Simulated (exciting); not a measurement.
# S K-edge absorption of ZrS2, all-electron BSE

How far do the exchange and direct terms reshape the S K edge of ZrS2?

Calculated with exciting sodium; X-ray absorption, core-level Bethe-Salpeter equation, exchange and statically screened direct term, Tamm-Dancoff, all-electron LAPW+lo LDA.

This is a report of a sequence of runs, with most program output left out.

### 1. Starting point

It takes space group P-3m1 (No. 164, trigonal). Conventional cell: a = 3.630 Å, b = 3.630 Å, c = 5.850 Å, α = 90.00°, β = 90.00°, γ = 120.00°. Nearest to Zr lie 6 S at 2.55 Å. Nearest to S lie 3 Zr at 2.55 Å. Farther neighbours and most contacts between anions are not listed.

As a file:

```cif
data_structure
_symmetry_space_group_name_H-M 'P-3m1'
_symmetry_Int_Tables_number 164
_cell_length_a 3.6300
_cell_length_b 3.6300
_cell_length_c 5.8500
_cell_angle_alpha 90.000
_cell_angle_beta 90.000
_cell_angle_gamma 120.000
_cell_volume 66.76
loop_
_atom_site_label
_atom_site_type_symbol
_atom_site_symmetry_multiplicity
_atom_site_Wyckoff_symbol
_atom_site_fract_x
_atom_site_fract_y
_atom_site_fract_z
_atom_site_occupancy
Zr1 Zr 1 a 0.00000 0.00000 0.00000 1
S1 S 2 d 0.66667 0.33333 0.75080 1
```

Differences between curves are given as r.m.s. difference over r.m.s. height.

### 2. Ground state

The species files are the program's own, with muffin-tin radii set in the input.

Input file input.xml:

```
<input>
  <title>ZrS2</title>
  <structure speciespath="." autormt="false" epslat="1.0e-5">
    <crystal>
      <basevect>6.8597040181 0.0000000000 0.0000000000</basevect>
      <basevect>-3.4298520091 5.9406779420 0.0000000000</basevect>
      <basevect>0.0000000000 0.0000000000 11.0548978270</basevect>
    </crystal>
    <species speciesfile="Zr.xml" rmt="2.300">
      <atom coord="0.0000000000 0.0000000000 0.0000000000"/>
    </species>
    <species speciesfile="S.xml" rmt="2.300">
      <atom coord="0.6666666667 0.3333333333 0.7508000000"/>
      <atom coord="0.3333333333 0.6666666667 0.2492000000"/>
    </species>
  </structure>
  <groundstate do="fromscratch" xctype="LDA_PW" ngridk="5 5 2" rgkmax="7" gmaxvr="14" nempty="8" swidth="0.001" maxscl="100" epsengy="1e-5"/>
</input>
```

The run is started by

```bash
$ OMP_NUM_THREADS=1 mpirun -n 4 exciting
```

The job ended after 20 s (4 MPI ranks of Intel Xeon at 2.70GHz, shared host).

The warnings file holds hints only, no warning.

The mesh shows a gap of 0.80 eV. Core levels (Dirac, from the valence top):

```
atom  level  energy (eV)
   S  1s1/2      -2389.6
   S  2s1/2       -203.5
   S  2p1/2       -150.1
   S  2p3/2       -148.8
```

### 3. A richer basis for the empty states

Each species file gets more local orbitals, built from u and its energy derivative at 0.15 Ha and u at 0.9 Ha.

input.xml is that of step 2.

Input file SPECIES.xml, added lines:

```
<lo l="L">  <!-- L = 0, 1, 2 -->
  <wf matchingOrder="0" trialEnergy="0.1500" searchE="false"/>
  <wf matchingOrder="1" trialEnergy="0.1500" searchE="false"/>
  <wf matchingOrder="0" trialEnergy="0.9000" searchE="false"/>
</lo>
```

The run is started by

```bash
$ OMP_NUM_THREADS=1 mpirun -n 4 exciting
```

Run time: 21 s. Hardware: 4 MPI ranks.

Against the first ground state the total energy moves by -12 meV an atom and the gap by 0.00 eV.

### 4. Screening, kernels and BSE for S atom 2

The absorber has nearest neighbours 3 Zr at 2.55 Å (site symmetry 3m).

input.xml, as its differences from that of step 3:

```diff
@@ -16,3 +16,20 @@
   </structure>
-  <groundstate do="fromscratch" xctype="LDA_PW" ngridk="5 5 2" rgkmax="7" gmaxvr="14" nempty="8" swidth="0.001" maxscl="100" epsengy="1e-5"/>
+  <groundstate do="skip" xctype="LDA_PW" ngridk="5 5 2" rgkmax="7" gmaxvr="14" nempty="8" swidth="0.001" maxscl="100" epsengy="1e-5"/>
+  <xs xstype="BSE" ngridk="5 5 2" ngridq="5 5 2" vkloff="0.097 0.273 0.493" rgkmax="7" nempty="34" gqmax="3" lmaxapwwf="5" lmaxemat="2" broad="0.01654" tevout="true">
+    <energywindow intv="87.401 89.018" points="439"/>
+    <screening screentype="full" nempty="55"/>
+    <BSE xas="true" xasspecies="2" xasatom="1" xasedge="K" bsetype="singlet" nstlxas="1 30"/>
+    <qpointset>
+      <qpoint>0 0 0</qpoint>
+    </qpointset>
+    <plan>
+      <doonly task="xsgeneigvec"/>
+      <doonly task="writepmatxs"/>
+      <doonly task="scrgeneigvec"/>
+      <doonly task="scrwritepmat"/>
+      <doonly task="screen"/>
+      <doonly task="scrcoulint"/>
+      <doonly task="exccoulint"/>
+    </plan>
+  </xs>
 </input>
```

Input file input.xml for the last start (plan only):

```
  <plan>
    <doonly task="bse"/>
  </plan>
```

The run is started by

```bash
$ OMP_NUM_THREADS=1 mpirun -n 4 exciting
$ OMP_NUM_THREADS=4 exciting
```

The job ended after 11 min (4 MPI ranks).

Wall time by task: xsgeneigvec 4.5 s, writepmatxs 7 s, scrgeneigvec 3.2 s, scrwritepmat 4.6 s, screen 41 s, scrcoulint 2 min, exccoulint 7.8 min, bse 26 s.

The S K spectrum of S atom 2 (energy from the Kohn–Sham onset, core level to the lowest empty state found on the meshes used, 2390.32 eV; the ground-state mesh sets it, and the shifted mesh has its lowest transition 0.04 eV above it; Im ε scaled to the maximum of the singlet run; cut below the end of the band set):

```
E (eV)  isotropic  ε ⊥ c  ε ∥ c
  -4.5       0.02   0.02   0.03
  -4.0       0.03   0.03   0.03
  -3.5       0.03   0.03   0.04
  -3.0       0.04   0.04   0.05
  -2.5       0.06   0.05   0.07
  -2.0       0.08   0.07   0.10
  -1.5       0.12   0.10   0.17
  -1.0       0.24   0.17   0.37
  -0.5       0.55   0.36   0.93
   0.0       0.76   0.69   0.92
   0.5       0.80   0.83   0.73
   1.0       0.79   0.84   0.70
   1.5       0.75   0.75   0.74
   2.0       0.60   0.60   0.60
   2.5       0.60   0.65   0.50
   3.0       0.97   1.13   0.67
   3.5       0.79   0.86   0.66
   4.0       0.58   0.55   0.63
   4.5       0.45   0.37   0.59
   5.0       0.38   0.34   0.45
   5.5       0.44   0.45   0.43
   6.0       0.58   0.65   0.46
   6.5       0.66   0.72   0.53
   7.0       0.61   0.65   0.54
   7.5       0.70   0.73   0.64
   8.0       0.76   0.78   0.72
   8.5       0.76   0.75   0.78
   9.0       0.69   0.68   0.71
   9.5       0.60   0.62   0.57
  10.0       0.57   0.60   0.52
  10.5       0.58   0.59   0.56
  11.0       0.46   0.45   0.48
  11.5       0.37   0.35   0.41
  12.0       0.33   0.32   0.35
  12.5       0.30   0.31   0.28
  13.0       0.29   0.32   0.24
  13.5       0.32   0.34   0.29
  14.0       0.36   0.36   0.36
  14.5       0.36   0.36   0.35
  15.0       0.33   0.35   0.29
  15.5       0.34   0.35   0.31
  16.0       0.35   0.33   0.40
  16.5       0.35   0.30   0.44
  17.0       0.35   0.30   0.46
  17.5       0.33   0.30   0.40
  18.0       0.33   0.31   0.36
  18.5       0.37   0.37   0.37
  19.0       0.37   0.38   0.35
  19.5       0.37   0.39   0.34
  20.0       0.37   0.39   0.35
  20.5       0.33   0.33   0.31
  21.0       0.32   0.34   0.28
```

Maxima (height): 0.3 eV (0.80), 3.1 eV (1.00), 6.4 eV (0.66), 8.4 eV (0.77), 10.3 eV (0.58), 16.3 eV (0.36) and 19.9 eV (0.38); 2 lower ones aren't listed.

The Hamiltonian has 3000 rows. The lowest groups of eigenvalues and the brightest ones, on the scale above (the program counts from the shifted mesh's onset, 0.04 eV higher). Core spinors bring spin-forbidden partners, so dark means forbidden by spin or by symmetry, and the shifted mesh splits states that symmetry would keep together:

```
energy (eV)  states within 10 meV  relative strength
     -0.392                     2               0.74
     -0.272                     2               0.35
     -0.185                     2               0.26
     -0.142                     2              0.029
     -0.116                     2             0.0093
     -0.065                     2              0.021
      0.113                     4               0.26
      3.041                     2               0.66
      3.057                     2               1.00
      3.081                     2               0.83
```

### 5. Independent particles

input.xml, as its differences from that of step 4:

```diff
@@ -20,3 +20,3 @@
     <screening screentype="full" nempty="55"/>
-    <BSE xas="true" xasspecies="2" xasatom="1" xasedge="K" bsetype="singlet" nstlxas="1 30"/>
+    <BSE xas="true" xasspecies="2" xasatom="1" xasedge="K" bsetype="IP" nstlxas="1 30"/>
     <qpointset>
@@ -25,9 +25,3 @@
     <plan>
-      <doonly task="xsgeneigvec"/>
-      <doonly task="writepmatxs"/>
-      <doonly task="scrgeneigvec"/>
-      <doonly task="scrwritepmat"/>
-      <doonly task="screen"/>
-      <doonly task="scrcoulint"/>
-      <doonly task="exccoulint"/>
+      <doonly task="bse"/>
     </plan>
```

The run is started by

```bash
$ OMP_NUM_THREADS=4 exciting
```

It took 3 s on 4 threads.

Maxima (height): 2.0 eV (0.54), 4.1 eV (0.68), 9.2 eV (0.74), 11.0 eV (0.76) and 20.4 eV (0.51); 4 lower ones aren't listed. Against the singlet run the r.m.s. difference is 41 %. The highest maximum lies at 11.0 eV (0.76), against 3.1 eV (1.00).

### 6. Exchange alone

input.xml, as its differences from that of step 5:

```diff
@@ -20,3 +20,3 @@
     <screening screentype="full" nempty="55"/>
-    <BSE xas="true" xasspecies="2" xasatom="1" xasedge="K" bsetype="IP" nstlxas="1 30"/>
+    <BSE xas="true" xasspecies="2" xasatom="1" xasedge="K" bsetype="RPA" nstlxas="1 30"/>
     <qpointset>
```

The run is started by

```bash
$ OMP_NUM_THREADS=4 exciting
```

Elapsed: 34 s, on 4 threads.

Maxima (height): 2.0 eV (0.54), 4.1 eV (0.68), 9.2 eV (0.74), 11.0 eV (0.76) and 20.4 eV (0.51); 4 lower ones aren't listed. The spectrum is that of the independent-particle run within 1 %.

### 7. From independent particles to the full kernel

```
  level  curve passes 0.15 (eV)  highest maximum (eV)  its height
     IP                    -0.2                  11.0        0.76
    RPA                    -0.2                  11.0        0.76
singlet                    -1.3                   3.1        1.00
```

```
E (eV)    IP   RPA  singlet
  -4.0  0.02  0.02     0.03
  -3.0  0.02  0.02     0.04
  -2.0  0.03  0.03     0.08
  -1.0  0.06  0.06     0.24
   0.0  0.21  0.21     0.76
   1.0  0.42  0.42     0.79
   2.0  0.54  0.54     0.60
   3.0  0.35  0.35     0.97
   4.0  0.66  0.66     0.58
   5.0  0.47  0.47     0.38
   6.0  0.38  0.38     0.58
   7.0  0.51  0.51     0.61
   8.0  0.57  0.57     0.76
   9.0  0.72  0.72     0.69
  10.0  0.67  0.67     0.57
  11.0  0.76  0.76     0.46
  12.0  0.51  0.51     0.33
  13.0  0.38  0.38     0.29
  14.0  0.40  0.40     0.36
  15.0  0.43  0.43     0.33
  16.0  0.41  0.41     0.35
  17.0  0.42  0.42     0.35
  18.0  0.41  0.41     0.33
  19.0  0.47  0.47     0.37
  20.0  0.49  0.49     0.37
  21.0  0.48  0.48     0.32
```

### 8. Results

* absorber and edge: S K, atom 2
* surroundings: nearest neighbours 3 Zr at 2.55 Å (site symmetry 3m)
* first bright state: -0.39 eV from the Kohn–Sham onset, on this mesh
* highest maximum: 3.1 eV
* cost of the BSE run: 11 min on 4 MPI ranks of Intel Xeon at 2.70GHz, shared host; the last task ran on as many threads

What this shows: Is a core exciton bound? Undecided on this mesh: the first bright state (over 5 % of the brightest) lies at -0.39 eV from the Kohn–Sham onset. Exchange alone changes the independent-particle spectrum by 0.1 % r.m.s. With 50 k points the binding energies are rough, and fine structure above the first lines is partly noise of the mesh. Exchange and the short-range direct term aren't converged in the kernel cutoff. The zero comes from the unshifted 5×5×2 ground-state mesh; it is exact only where the band minimum lies on that mesh. The Kohn–Sham onset, 2390 eV, is no photon energy (tabulated edge of the element: 2472 eV): the scale needs a rigid shift. Bands and screening come from semilocal DFT, whose small gap overscreens. Vibrations and energy-dependent lifetimes are left out. The structure is a published determination, not relaxed.

[Logs are printed without paths, hosts, clocks, repeated set-up lines and the standing remarks that a program may print on its own settings, such as how far it seeks lower states.]

[Hosts, paths, dates, database ids (printed as entryN), source tags and the programs' standing remarks are cut or masked in the printed files.]
